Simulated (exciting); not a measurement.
# Core excitons at the Cd L₃ edge of CsCdF3

Wanted: the near-edge spectrum and the bound core excitons at the Cd L₃ edge of CsCdF3.

Calculated with exciting sodium; X-ray absorption, core-level Bethe-Salpeter equation, exchange and statically screened direct term, Tamm-Dancoff, all-electron LAPW+lo LDA.

**1. The starting structure**

It takes space group Pm-3m (No. 221, cubic). Conventional cell: a = 4.487 Å, b = 4.487 Å, c = 4.487 Å, α = 90.00°, β = 90.00°, γ = 90.00°. Cs has 12 F at 3.17 Å nearest. Nearest to Cd lie 6 F at 2.24 Å. F has 2 Cd at 2.24 Å and 4 Cs at 3.17 Å nearest. Farther neighbours and most contacts between anions are not listed.

Coordinates:

```xyz
5
Lattice="4.4868 0.0000 0.0000 0.0000 4.4868 0.0000 0.0000 0.0000 4.4868" Properties=species:S:1:pos:R:3 pbc="T T T"
Cs    0.0000    0.0000    0.0000
Cd    2.2434    2.2434    2.2434
F     2.2434    2.2434    0.0000
F     2.2434    0.0000    2.2434
F     0.0000    2.2434    2.2434
```

Differences between curves are given as r.m.s. difference over r.m.s. height.

**2. The self-consistent potential**

The species files are the program's own, with muffin-tin radii set in the input.

Contents of input.xml:

```
<input>
  <title>CsCdF3</title>
  <structure speciespath="." autormt="false" epslat="1.0e-5">
    <crystal>
      <basevect>8.4788433567 0.0000000000 0.0000000000</basevect>
      <basevect>0.0000000000 8.4788433567 0.0000000000</basevect>
      <basevect>0.0000000000 0.0000000000 8.4788433567</basevect>
    </crystal>
    <species speciesfile="Cs.xml" rmt="2.464">
      <atom coord="0.0000000000 0.0000000000 0.0000000000"/>
    </species>
    <species speciesfile="Cd.xml" rmt="2.240">
      <atom coord="0.5000000000 0.5000000000 0.5000000000"/>
    </species>
    <species speciesfile="F.xml" rmt="1.872">
      <atom coord="0.5000000000 0.5000000000 0.0000000000"/>
      <atom coord="0.5000000000 0.0000000000 0.5000000000"/>
      <atom coord="0.0000000000 0.5000000000 0.5000000000"/>
    </species>
  </structure>
  <groundstate do="fromscratch" xctype="LDA_PW" ngridk="3 3 3" rgkmax="7" gmaxvr="14" nempty="8" swidth="0.001" maxscl="100" epsengy="1e-5"/>
</input>
```

Started as:

```sh
OMP_NUM_THREADS=1 mpirun -n 4 exciting
```

Numbers of over 12 decimals in the logs are rounded to 6 here.

The log of the run:

```text
EXCITING SODIUM started
********************************************************************************
* Ground-state run starting from atomic densities                              *
********************************************************************************
+ Starting initialization                                                      +
[... lattice and species ...]
 Spin treatment                             :    spin-unpolarised
 Number of Bravais lattice symmetries       :      48
[...]
+ Self-consistent loop stopped                                                 +
 STATE.OUT is written
********************************************************************************
* Groundstate module stopped                                                   *
********************************************************************************
 Total time spent (seconds)                 :        45.46
- CAUTION! Warnings have been written in file WARNING.OUT !                    -
| EXCITING SODIUM stopped                                                      =
[key lines of the parts left out:]
Total energy                               :    -13673.48572023
Fermi energy                               :         0.07806574
```

The job ended after 46 s (4 MPI ranks of Intel Xeon at 2.70GHz, shared host).

The warnings file holds hints only, no warning.

The mesh shows a gap of 3.58 eV. Core levels (Dirac, from the valence top):

| atom | level | energy (eV) |
| --- | --- | --- |
| Cd | 2s1/2 | -3923.3 |
| Cd | 2p1/2 | -3654.0 |
| Cd | 2p3/2 | -3461.8 |
| Cd | 3s1/2 | -724.6 |
| Cd | 3p1/2 | -616.5 |
| Cd | 3p3/2 | -582.2 |
| Cd | 3d3/2 | -390.2 |
| Cd | 3d5/2 | -383.2 |
| Cd | 4s1/2 | -98.2 |

**3. A richer basis for the empty states**

Each species file gets more local orbitals, built from u and its energy derivative at 0.15 Ha and u at 0.9 Ha.

input.xml is that of step 2.

Contents of SPECIES.xml, added lines:

```
<lo l="L">  <!-- L = 0, 1, 2, and 3 from Cs on -->
  <wf matchingOrder="0" trialEnergy="0.1500" searchE="false"/>
  <wf matchingOrder="1" trialEnergy="0.1500" searchE="false"/>
  <wf matchingOrder="0" trialEnergy="0.9000" searchE="false"/>
</lo>
```

Started as:

```sh
OMP_NUM_THREADS=1 mpirun -n 4 exciting
```

The log of the run:

```text
EXCITING SODIUM started
********************************************************************************
* Ground-state run starting from atomic densities                              *
********************************************************************************
+ Starting initialization                                                      +
[... lattice and species ...]
 Spin treatment                             :    spin-unpolarised
 Number of Bravais lattice symmetries       :      48
[...]
+ Self-consistent loop stopped                                                 +
 STATE.OUT is written
********************************************************************************
* Groundstate module stopped                                                   *
********************************************************************************
 Total time spent (seconds)                 :        44.13
- CAUTION! Warnings have been written in file WARNING.OUT !                    -
| EXCITING SODIUM stopped                                                      =
[key lines of the parts left out:]
Total energy                               :    -13673.48714720
Fermi energy                               :         0.07885824
```

Wall time 45 s (4 MPI ranks).

Against the first ground state the total energy moves by -8 meV an atom and the gap by -0.01 eV.

**4. Screening, kernels and BSE for Cd atom 2**

The absorber has 6 F at 2.24 Å (octahedral, site symmetry m-3m).

input.xml: that of step 3 with these lines changed.

```diff
@@ -20,3 +20,19 @@
   </structure>
-  <groundstate do="fromscratch" xctype="LDA_PW" ngridk="3 3 3" rgkmax="7" gmaxvr="14" nempty="8" swidth="0.001" maxscl="100" epsengy="1e-5"/>
+  <groundstate do="skip" xctype="LDA_PW" ngridk="3 3 3" rgkmax="7" gmaxvr="14" nempty="8" swidth="0.001" maxscl="100" epsengy="1e-5"/>
+  <xs xstype="BSE" ngridk="3 3 3" ngridq="3 3 3" vkloff="0.097 0.273 0.493" rgkmax="7" nempty="48" gqmax="3" lmaxapwwf="5" lmaxemat="3" broad="0.04594" tevout="true">
+    <energywindow intv="126.907 128.524" points="440"/>
+    <screening screentype="full" nempty="72"/>
+    <BSE xas="true" xasspecies="2" xasatom="1" xasedge="L3" bsetype="singlet" nstlxas="1 44"/>
+    <qpointset>
+      <qpoint>0 0 0</qpoint>
+    </qpointset>
+    <plan>
+      <doonly task="xsgeneigvec"/>
+      <doonly task="writepmatxs"/>
+      <doonly task="scrgeneigvec"/>
+      <doonly task="scrwritepmat"/>
+      <doonly task="screen"/>
+      <doonly task="scrcoulint"/>
+    </plan>
+  </xs>
 </input>
```

Contents of input.xml for the exchange start (cutoff and plan only):

```
  gqmax="2"
  <plan>
    <doonly task="exccoulint"/>
  </plan>
```

Contents of input.xml for the last start (plan only):

```
  <plan>
    <doonly task="bse"/>
  </plan>
```

Started as:

```sh
OMP_NUM_THREADS=1 mpirun -n 4 exciting
OMP_NUM_THREADS=1 mpirun -n 4 exciting
OMP_NUM_THREADS=4 exciting
```

The log of the run:

```text
| EXCITING SODIUM started for task xsgeneigvec ( 301)                          =
One-shot GS runs for BSE calculations
One-shot GS runs for k+qmt/2 grids
Info(xsgeneigvec): Generating eigenvectors for Q-point      1
Info(xsgeneigvec): Generation of eigenvectors finished
| EXCITING SODIUM started for task writepmatxs ( 320)                          =
Info(writepmatxs): Momentum matrix elements finished
| EXCITING SODIUM started for task scrgeneigvec ( 401)                         =
One-shot GS runs for BSE calculations
One-shot GS runs for k+qmt/2 grids
[...]
Info(setup_bse_block): Setting up RR part of hamiltonian
Info(setup_bse_block): Singlet spin state
Info(bse): Diagonalizing RR Hamiltonian (TDA)
Info(bse): Invoking Lapack routine ZHEEVR
      4752 eigen solutions found in the interval:
         i1=       1 i2=    4752
Info(bse): Writing excition energies and oscillator strengths to text file.
Info(makespectrum_dist): Making spectrum using formula for coupling with time reversed AR basis.
Info(makespectrum_dist): Using formalism for vanishing momentum transfer.
Info(writederived): Writing quantities derived from the macroscopic dielectric function.
Info(bselauncher): Spectrum finished for iqmt=  1
Info(bselauncher): All done for BSE type singlet
```

Run time: 20 min. Hardware: 4 MPI ranks.

Wall time by task: xsgeneigvec 11 s, writepmatxs 11 s, scrgeneigvec 7.2 s, scrwritepmat 7.7 s, screen 95 s, scrcoulint 4.9 min, exccoulint 10 min, bse 2.2 min.

The Cd L₃ spectrum of Cd atom 2 (energy from the Kohn–Sham onset, core level to the lowest empty state found on the meshes used, 3465.32 eV; the ground-state mesh sets it, and the shifted mesh has its lowest transition 0.62 eV above it; Im ε scaled to the maximum of the singlet run; cut below the end of the band set):

```
E (eV)  Im ε
  -7.0  0.03
  -6.5  0.03
  -6.0  0.03
  -5.5  0.04
  -5.0  0.04
  -4.5  0.05
  -4.0  0.06
  -3.5  0.07
  -3.0  0.10
  -2.5  0.13
  -2.0  0.16
  -1.5  0.18
  -1.0  0.16
  -0.5  0.15
   0.0  0.14
   0.5  0.15
   1.0  0.16
   1.5  0.17
   2.0  0.17
   2.5  0.18
   3.0  0.20
   3.5  0.24
   4.0  0.29
   4.5  0.36
   5.0  0.43
   5.5  0.49
   6.0  0.50
   6.5  0.48
   7.0  0.48
   7.5  0.51
   8.0  0.56
   8.5  0.61
   9.0  0.64
   9.5  0.67
  10.0  0.70
  10.5  0.73
  11.0  0.72
  11.5  0.68
  12.0  0.65
  12.5  0.65
  13.0  0.66
  13.5  0.70
  14.0  0.76
  14.5  0.82
  15.0  0.89
  15.5  0.94
  16.0  0.96
  16.5  0.96
  17.0  0.93
  17.5  0.87
  18.0  0.79
  18.5  0.72
  19.0  0.70
  19.5  0.72
  20.0  0.75
  20.5  0.79
  21.0  0.83
  21.5  0.84
  22.0  0.84
  22.5  0.87
  23.0  0.93
  23.5  0.99
  24.0  0.99
```

Maxima (height): -1.6 eV (0.18), 5.9 eV (0.50), 10.6 eV (0.73), 16.2 eV (0.96) and 23.8 eV (1.00).

The Hamiltonian has 4752 rows. The lowest groups of eigenvalues and the brightest ones, on the scale above (the program counts from the shifted mesh's onset, 0.62 eV higher). Core spinors bring spin-forbidden partners, so dark means forbidden by spin or by symmetry, and the shifted mesh splits states that symmetry would keep together:

```
energy (eV)  states within 10 meV  relative strength
     -1.676                     4               1.00
     -0.279                     4             3.8e-4
     -0.091                     4              0.087
      0.409                     4              0.062
      0.428                     4             0.0082
      0.846                     8              0.028
     10.391                     4               0.60
     11.067                     8               0.44
     14.436                     8               0.52
     15.338                     4               0.52
     15.502                     4               0.45
     23.833                     4               0.45
```

**5. Independent particles**

input.xml: that of step 4 with these lines changed.

```diff
@@ -24,3 +24,3 @@
     <screening screentype="full" nempty="72"/>
-    <BSE xas="true" xasspecies="2" xasatom="1" xasedge="L3" bsetype="singlet" nstlxas="1 44"/>
+    <BSE xas="true" xasspecies="2" xasatom="1" xasedge="L3" bsetype="IP" nstlxas="1 44"/>
     <qpointset>
@@ -29,8 +29,3 @@
     <plan>
-      <doonly task="xsgeneigvec"/>
-      <doonly task="writepmatxs"/>
-      <doonly task="scrgeneigvec"/>
-      <doonly task="scrwritepmat"/>
-      <doonly task="screen"/>
-      <doonly task="scrcoulint"/>
+      <doonly task="bse"/>
     </plan>
```

Started as:

```sh
OMP_NUM_THREADS=4 exciting
```

The log of the run:

```text
| EXCITING SODIUM started for task bse ( 445)                                  =
Info(bselauncher): Init time:    1.567714
Info(bselauncher): Setting up and diagonalizing BSE Hamiltonian.
Info(bselauncher): Using momentum transfer vectors from list :   1 to  1
Info(bselauncher): Distributing qmt-points over   1 processes.
Info(bselauncher): BSE type: IP
Info(bselauncher): Momentum transfer list index: iqmt=  1
Info(bselauncher): Momentum transfer: vqmtl=   0.000   0.000   0.000
Info(bse): Inspecting occupations...
Info(setranges_modxs): Number of non-reduced k-points:       27
[...]
highest unoccupied state:  73
  Opening gap with a scissor of:      0.000/H      0.000/eV
Info(select_transitions): Number of participating transitions:    4752
Info(bse): Selecting transitions...
Info(bse):bsegap (eV):  3465.941129
Info(bse): IP requested, nothing much to do
Info(bse): Writing excition energies and oscillator strengths to text file.
Info(makespectrum_dist): Making spectrum using formula for coupling with time reversed AR basis.
Info(makespectrum_dist): Using formalism for vanishing momentum transfer.
Info(writederived): Writing quantities derived from the macroscopic dielectric function.
Info(bselauncher): Spectrum finished for iqmt=  1
Info(bselauncher): All done for BSE type IP
```

Run time: 3 s. Hardware: 4 threads.

Maxima (height): 2.8 eV (0.17), 12.6 eV (0.56) and 18.8 eV (0.96). Against the singlet run the r.m.s. difference is 30 %. Moving the earlier curve by +3.1 eV leaves 15 %. The highest maximum lies at 18.8 eV (0.96), against 23.8 eV (1.00).

**6. Exchange alone**

input.xml: that of step 5 with these lines changed.

```diff
@@ -24,3 +24,3 @@
     <screening screentype="full" nempty="72"/>
-    <BSE xas="true" xasspecies="2" xasatom="1" xasedge="L3" bsetype="IP" nstlxas="1 44"/>
+    <BSE xas="true" xasspecies="2" xasatom="1" xasedge="L3" bsetype="RPA" nstlxas="1 44"/>
     <qpointset>
```

Started as:

```sh
OMP_NUM_THREADS=4 exciting
```

The log of the run:

```text
| EXCITING SODIUM started for task bse ( 445)                                  =
Info(bselauncher): Init time:    1.951261
Info(bselauncher): Setting up and diagonalizing BSE Hamiltonian.
Info(bselauncher): Using momentum transfer vectors from list :   1 to  1
Info(bselauncher): Distributing qmt-points over   1 processes.
Info(bselauncher): BSE type: RPA
Info(bselauncher): Momentum transfer list index: iqmt=  1
Info(bselauncher): Momentum transfer: vqmtl=   0.000   0.000   0.000
Info(bse): Inspecting occupations...
Info(setranges_modxs): Number of non-reduced k-points:       27
[...]
Info(setup_bse_block): Setting up RR part of hamiltonian
Info(setup_bse_block): Using RPA approximation
Info(bse): Diagonalizing RR Hamiltonian (TDA)
Info(bse): Invoking Lapack routine ZHEEVR
      4752 eigen solutions found in the interval:
         i1=       1 i2=    4752
Info(bse): Writing excition energies and oscillator strengths to text file.
Info(makespectrum_dist): Making spectrum using formula for coupling with time reversed AR basis.
Info(makespectrum_dist): Using formalism for vanishing momentum transfer.
Info(writederived): Writing quantities derived from the macroscopic dielectric function.
Info(bselauncher): Spectrum finished for iqmt=  1
Info(bselauncher): All done for BSE type RPA
```

The job ended after 1.8 min (4 threads).

Maxima (height): 2.8 eV (0.17), 12.6 eV (0.56) and 18.8 eV (0.96). The spectrum is that of the independent-particle run within 1 %.

**7. Local-field cutoff**

Changed against the first singlet run: cutoff of the screened term (bohr⁻¹) from 3 to 4.

input.xml: that of step 6 with these lines changed.

```diff
@@ -21,6 +21,6 @@
   <groundstate do="skip" xctype="LDA_PW" ngridk="3 3 3" rgkmax="7" gmaxvr="14" nempty="8" swidth="0.001" maxscl="100" epsengy="1e-5"/>
-  <xs xstype="BSE" ngridk="3 3 3" ngridq="3 3 3" vkloff="0.097 0.273 0.493" rgkmax="7" nempty="48" gqmax="3" lmaxapwwf="5" lmaxemat="3" broad="0.04594" tevout="true">
+  <xs xstype="BSE" ngridk="3 3 3" ngridq="3 3 3" vkloff="0.097 0.273 0.493" rgkmax="7" nempty="48" gqmax="4" lmaxapwwf="5" lmaxemat="3" broad="0.04594" tevout="true">
     <energywindow intv="126.907 128.524" points="440"/>
     <screening screentype="full" nempty="72"/>
-    <BSE xas="true" xasspecies="2" xasatom="1" xasedge="L3" bsetype="RPA" nstlxas="1 44"/>
+    <BSE xas="true" xasspecies="2" xasatom="1" xasedge="L3" bsetype="singlet" nstlxas="1 44"/>
     <qpointset>
@@ -29,3 +29,5 @@
     <plan>
-      <doonly task="bse"/>
+      <doonly task="xsgeneigvec"/>
+      <doonly task="screen"/>
+      <doonly task="scrcoulint"/>
     </plan>
```

Contents of input.xml for the exchange start (cutoff and plan only):

```
  gqmax="2"
  <plan>
    <doonly task="exccoulint"/>
  </plan>
```

Contents of input.xml for the last start (plan only):

```
  <plan>
    <doonly task="bse"/>
  </plan>
```

Started as:

```sh
OMP_NUM_THREADS=1 mpirun -n 4 exciting
OMP_NUM_THREADS=1 mpirun -n 4 exciting
OMP_NUM_THREADS=4 exciting
```

The log of the run:

```text
| EXCITING SODIUM started for task xsgeneigvec ( 301)                          =
One-shot GS runs for BSE calculations
One-shot GS runs for k+qmt/2 grids
Info(xsgeneigvec): Generating eigenvectors for Q-point      1
Info(xsgeneigvec): Generation of eigenvectors finished
| EXCITING SODIUM started for task screen ( 430)                               =
Info(screenlauncher): Calculating screening for unshifted q-grid.
Info(screenlauncher): Number of q points:       4
Info(screenlauncher): lowest (partially)  unoccupied state:     30
[...]
Info(setup_bse_block): Setting up RR part of hamiltonian
Info(setup_bse_block): Singlet spin state
Info(bse): Diagonalizing RR Hamiltonian (TDA)
Info(bse): Invoking Lapack routine ZHEEVR
      4752 eigen solutions found in the interval:
         i1=       1 i2=    4752
Info(bse): Writing excition energies and oscillator strengths to text file.
Info(makespectrum_dist): Making spectrum using formula for coupling with time reversed AR basis.
Info(makespectrum_dist): Using formalism for vanishing momentum transfer.
Info(writederived): Writing quantities derived from the macroscopic dielectric function.
Info(bselauncher): Spectrum finished for iqmt=  1
Info(bselauncher): All done for BSE type singlet
```

Run time: 21 min. Hardware: 4 MPI ranks.

Against the singlet run the r.m.s. difference is 1 %. The first bright state moves from -1.68 to -1.89 eV. 

| E (eV) | first run | this run |
| --- | --- | --- |
| -7.0 | 0.03 | 0.03 |
| -6.0 | 0.03 | 0.03 |
| -5.0 | 0.04 | 0.04 |
| -4.0 | 0.06 | 0.06 |
| -3.0 | 0.10 | 0.11 |
| -2.0 | 0.16 | 0.18 |
| -1.0 | 0.16 | 0.15 |
| 0.0 | 0.14 | 0.14 |
| 1.0 | 0.16 | 0.16 |
| 2.0 | 0.17 | 0.17 |
| 3.0 | 0.20 | 0.20 |
| 4.0 | 0.29 | 0.30 |
| 5.0 | 0.43 | 0.44 |
| 6.0 | 0.50 | 0.50 |
| 7.0 | 0.48 | 0.48 |
| 8.0 | 0.56 | 0.57 |
| 9.0 | 0.64 | 0.65 |
| 10.0 | 0.70 | 0.71 |
| 11.0 | 0.72 | 0.72 |
| 12.0 | 0.65 | 0.66 |
| 13.0 | 0.66 | 0.67 |
| 14.0 | 0.76 | 0.77 |
| 15.0 | 0.89 | 0.90 |
| 16.0 | 0.96 | 0.98 |
| 17.0 | 0.93 | 0.94 |
| 18.0 | 0.79 | 0.79 |
| 19.0 | 0.70 | 0.70 |
| 20.0 | 0.75 | 0.76 |
| 21.0 | 0.83 | 0.84 |
| 22.0 | 0.84 | 0.85 |
| 23.0 | 0.93 | 0.93 |
| 24.0 | 0.99 | 0.97 |

(Part 1 of 2 ends here.)

[Banner, clock and machine lines of the logs are left out without a mark of their own.]

[Logs are printed without paths, hosts, clocks, repeated set-up lines and the standing remarks that a program may print on its own settings, such as how far it seeks lower states.]

[Hosts, paths, dates, database ids (printed as entryN), source tags and the programs' standing remarks are cut or masked in the printed files.]
